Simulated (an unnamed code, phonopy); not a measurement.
## ScAl3: optical frequency at Gamma without the LO-TO term, mode 4 against V/V0, fitted and tested on a withheld row

System: ScAl3, 1 Sc and 3 Al in the cell, space group Pm-3m. Cell as run: a = 4.071, b = 4.071, c = 4.071 Å, angles 90.0, 90.0, 90.0°, 4 atoms. From the study “ScAl3 (Pm-3m): a volume series of phonon spectra”.

Method: DFT PBEsol, scalar-relativistic, plane waves, PAW; PAW set soft_1 (unnamed code). Settings shared by all rows: cutoff 420 eV. The q-mesh is coarse, and the expansion can converge slowly with it.

Computed values, one withheld:

```csv
V/V0,"optical frequency at Gamma without the LO-TO term, mode 4 (cm⁻¹)"
0.97,?
0.985,249.97
1,243.76
1.015,237.65
1.03,231.64
1.05,223.79
```

What optical frequency at Gamma without the LO-TO term, mode 4 should the row at V/V0 = 0.97 hold? Fit a suitable law to the other rows.

**Law.** A mode with a constant Grüneisen parameter γ obeys ln ω = const − γ ln V, a straight line in u = ln(V/1.015). In symbols, ln ω = c0 + c1 u, with optical frequency at Gamma without the LO-TO term, mode 4 in cm⁻¹.

**Fit.** Least squares on 5 rows: the means are 7.3620e-4 for u and 5.46884 for ln ω; the sums about the means are Sxx = 0.00248365 and Sxy = -0.00429913. So c1 = Sxy/Sxx = -1.731 and c0 = 5.46884 − c1 × 7.3620e-4 = 5.47011.

```csv
V/V0,u,ln ω,computed,fit,computed − fit
0.985,-0.030002,5.5213,249.97,250.146,-0.176
1,-0.014889,5.4962,243.76,243.687,0.073
1.015,0,5.4708,237.65,237.486,0.164
1.03,0.01467,5.4452,231.64,231.532,0.108
1.05,0.033902,5.4107,223.79,223.951,-0.161
```

The slope gives γ = −c1 = 1.73: the frequency falls as the cell expands.

**Prediction.** At V/V0 = 0.97, u = -0.045348, the fit gives ln ω = 5.5486, so the law predicts 256.880 cm⁻¹. The computed value is 256.30 cm⁻¹, 0.580 below the prediction (0.2 % of it). The row lies beyond the fitted rows, so this is an extrapolation.

Wall times in the study that this comes from, which may hold more runs than are used here (unnamed code, PBEsol, ScAl3, 4 atoms, cutoff 420 eV), all on 8 threads of Arm Neoverse V1, shared host:

| run | k-mesh | q-mesh | runs | wall time |
| --- | --- | --- | --- | --- |
| SCF | 4×4×4 | – | 1 | 0.92 s |
| cell relaxation | 10×10×10 | – | 2 | 2.4 to 2.5 s each |
| DFPT phonons | 10×10×10 | 2×2×2 | 6 | 54 to 60 s each |
| SCF | 10×10×10 | – | 5 | 0.73 to 1.1 s each |

[Logs are printed without paths, hosts, clocks, repeated set-up lines and the standing remarks that a program may print on its own settings, such as how far it seeks lower states.]

[Hosts, paths, dates, database ids (printed as entryN), source tags and the programs' standing remarks are cut or masked in the printed files.]

[A step with changed settings may run another functional than the one named; its input shows which.]
